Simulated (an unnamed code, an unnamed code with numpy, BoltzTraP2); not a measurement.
# Strain and the band edges of GaAs, part 2 of 2

What does a small strain do to the gap and valleys of GaAs?

unnamed code; DFT PBEsol, scalar-relativistic, plane waves, PAW.

So far. Step 7 (Strained cell: along z, -0.5 %): The run ends at a pressure of 0.54 GPa.

## (9) Strained cell: shear along [111], -0.5 %

The opposite sign, so that central differences cancel the even orders.

The cell differs from the one that the last finished run ended in (a 4.018 → 3.978 Å, b 4.018 → 3.978 Å, c 4.018 → 3.978 Å, α 59.3 → 60.7°, β 59.3 → 60.7°, γ 59.3 → 60.7°).

input.yaml reads:

```yaml
crystal:
  lattice:
    - [-0.0282685, 2.81271575, 2.81271575]
    - [2.81271575, -0.0282685, 2.81271575]
    - [2.81271575, 2.81271575, -0.0282685]
  atoms:
    - { symbol: Ga, position: [0.0, 0.0, 0.0] }
    - { symbol: As, position: [0.75, 0.75, 0.75] }
kpoints:
  mp_grid: { grid: [8, 8, 8] }
hamiltonian:
  xc: pbesol
scf:
  occupations: { method: gaussian, width: 0.01 }
  n_extra_bands: 8
output:
  forces: true
  stress: true
  eigenvalues: true
  eigenstates:
    kpoints:
      - [0.0, 0.0, 0.0]
      - [0.0, 0.5, 0.0]
      - [0.5, 0.0, 0.0]
      - [0.0, 0.0, 0.5]
      - [0.5, 0.5, 0.5]
      - [0.0, 0.0, 0.0]
  write_potential: true
  volumetric_format: npy
relax:
  adjacent_minimum: "off"
  f_tol: 0.002
  max_steps: 30
```

On the command line:

```
dft run input.yaml --threads 4 --pin off --max-ram 9216MiB --backend cpu --events-out ev --progress --plain --runs-dir out
```

Numbers of over 12 decimals in the logs are rounded to 6 here.

Log:

```text
[...]
Crystal: 2 atoms, lattice volume = 45.176 Å³
Basis set: ecut = 420 eV, 887 PW (Γ), exchange–correlation on 54×54×54 points (8 copies of the dense FFT grid, shifted against one another)
Bands: 22, of which v1, the nominal top of the filled ones, is band 14 counted from 1 (13 counted from 0)
Symmetry: 6 space group operations
[...]
k-point 64: bands = [... 10 lower, -2.8684, 1.4099, 6.8345, 6.8345, 8.8379, 12.5718, 12.5718, 15.5533, ... 4 higher]
--- Relaxed structure (4 steps of the walk, 4 accepted, 0 SCFs on fresh bases) ---
  F+E_penalty+E_count = -8556.85244915 eV   max|allowed force component| = 2.531e-4 eV/Å
  atoms:
    - { symbol: Ga, position: [0.00071647, 0.00071647, 0.00071647] }
    - { symbol: As, position: [0.749284, 0.749284, 0.749284] }
[key lines of the parts left out:]
SCF converged after 2 iterations
Free energy (F): -8556.852449 eV
Fermi energy:    8.307962 eV
P = ⅓ Tr σ = 0.1904 GPa (1.904 kbar)
```

Elapsed: 6.3 s, on 4 threads of Intel Xeon Platinum 8488C (Sapphire Rapids), shared host; peak memory 0.49 GiB; 22 s of CPU time.

From the run's Fermi level; bands 1 to 14 are filled. Levels at the listed points:

```tsv
k1	k2	k3	band 12 (eV)	band 13 (eV)	band 14 (eV)	band 15 (eV)	band 16 (eV)	band 17 (eV)
0	0	0	-0.2936	-0.2936	-0.1827	0.1827	3.391	3.391
0	0.5	0	-6.937	-1.407	-1.345	0.7194	4.333	4.393
0.5	0	0	-6.937	-1.407	-1.345	0.7194	4.333	4.393
0	0	0.5	-6.937	-1.407	-1.345	0.7194	4.333	4.393
0.5	0.5	0.5	-6.898	-1.473	-1.473	0.5299	4.264	4.264
0	0	0	-0.2936	-0.2936	-0.1827	0.1827	3.391	3.391
```

The relaxation ends 0.5 meV an atom lower, with a largest force component of 2.5e-4 eV/Å.

## (10) Deformation potentials

Levels of different cells share no zero. Differences between bands need none; single edges are taken against the potential at the nuclei and a deep semicore band.

This step: DFT PBEsol, scalar-relativistic, plane waves, PAW (unnamed code with numpy post-processing).

Numbers from this step:

| Quantity | Value |
| --- | --- |
| bulk modulus | 70.4 GPa |
| conduction volume potential | -8.549 eV, from the deepest semicore band |
| valence volume potential | -1.128 eV, from the deepest semicore band |
| C11 | 110.9 GPa |
| C12 | 50.1 GPa |
| C44 | 55.2 GPa |
| shear deformation potential b | -1.916 eV (Bir-Pikus, valence band at Γ) |
| shear deformation potential d | -4.475 eV (Bir-Pikus, valence band at Γ) |
| Ξu of the L valleys | 14.28 eV, Herring-Vogt Xi_u of that conduction valley |
| effective acoustic potentials | 8.55, 6.39 eV, electrons and holes, as the scattering model takes them: the volume part, with a shear part where a uniaxial potential or b and d were obtained; below cubic symmetry the r.m.s. over the strain directions that were run, each counted once |
| volume deformation potential of the gap | -7.42 eV, dE_gap/dlnV |
| pressure coefficient of the gap | 105.4 meV/GPa |

Central differences at +-0.005; hydro per unit volume strain; trig: xy = yz = xz; mean over a degenerate set; potential at the nuclei: smooth potential under a Gaussian of 0.2 Å, mean over atoms; neither reference gives absolute potentials. Deformation, by row:

```tsv
strain	band	point	kx (Å⁻¹)	ky (Å⁻¹)	kz (Å⁻¹)	dE/d(strain), from the electrostatic potential at the nuclei (eV)	the same from the deepest semicore band (eV)	lowest branch less the mean (eV)	highest branch less the mean (eV)
hydro	conduction	Γ	0	0	0	-8.887	-8.549	-	-
hydro	conduction	L	-0.556	0.556	-0.556	-4.225	-3.887	-	-
hydro	valence	Γ	0	0	0	-1.467	-1.128	0	0
zz	conduction	Γ	0	0	0	-8.885	-8.546	-	-
zz	conduction	L	-0.556	0.556	-0.556	-4.222	-3.883	-	-
zz	valence	Γ	0	0	0	-1.464	-1.126	-3.832	1.916
trig	conduction	Γ	0	0	0	-0.161	-0.133	-	-
trig	conduction	L	-0.556	0.556	-0.556	-9.52	-9.493	-	-
trig	conduction	L	-0.556	-0.556	-0.556	28.56	28.59	-	-
trig	valence	Γ	0	0	0	0.041	0.069	-15.5	7.75
```

One per cent more volume, by uniform scaling, moves the gap of 0.44 eV by -74 meV.

## (11) Summary of results

```
bulk modulus                            : 70.4 GPa
conduction volume potential             : -8.549 eV, from the deepest semicore band
valence volume potential                : -1.128 eV, from the deepest semicore band
C11                                     : 110.9 GPa
C12                                     : 50.1 GPa
C44                                     : 55.2 GPa
shear deformation potential b           : -1.916 eV (Bir-Pikus, valence band at Γ)
shear deformation potential d           : -4.475 eV (Bir-Pikus, valence band at Γ)
Ξu of the L valleys                     : 14.28 eV, Herring-Vogt Xi_u of that conduction valley
effective acoustic potentials           : 8.55, 6.39 eV, electrons and holes, as the scattering model takes them: the volume part, with a shear part where a uniaxial potential or b and d were obtained; below cubic symmetry the r.m.s. over the strain directions that were run, each counted once
volume deformation potential of the gap : -7.42 eV, dE_gap/dlnV
pressure coefficient of the gap         : 105.4 meV/GPa
```

The gap changes by -7.42 eV per unit of uniform volume strain, and by 105 meV per GPa of hydrostatic pressure. Uniform shrinking of the cell opens the gap. Strain of the matching symmetry splits the higher L valleys, which are nearly empty at low doping. Differences between bands need no reference. Shifts of a single edge depend on the reference, and neither one used here is absolute. Spin–orbit coupling is left out, which can shift and split bands of the heavier elements.

Computed beside measured:

| quantity | measured | PBEsol |
| --- | --- | --- |
| band gap (direct gap) (eV) | 1.412 | 0.44 (-0.97 eV) |

Measured values from arxiv:0805.2212 (2008).

How well it matches: The band gap is off by -0.97 eV: a clear miss. Local and semilocal functionals usually give gaps below the measured ones. Zero-point and thermal motion shift the measured gap. No cell relaxation is part of this session.

[Launcher and loader lines and one remark on files are left out of these logs.]

[Logs are printed without paths, hosts, clocks, repeated set-up lines and the standing remarks that a program may print on its own settings, such as how far it seeks lower states.]

[Hosts, paths, dates, database ids (printed as entryN), source tags and the programs' standing remarks are cut or masked in the printed files.]
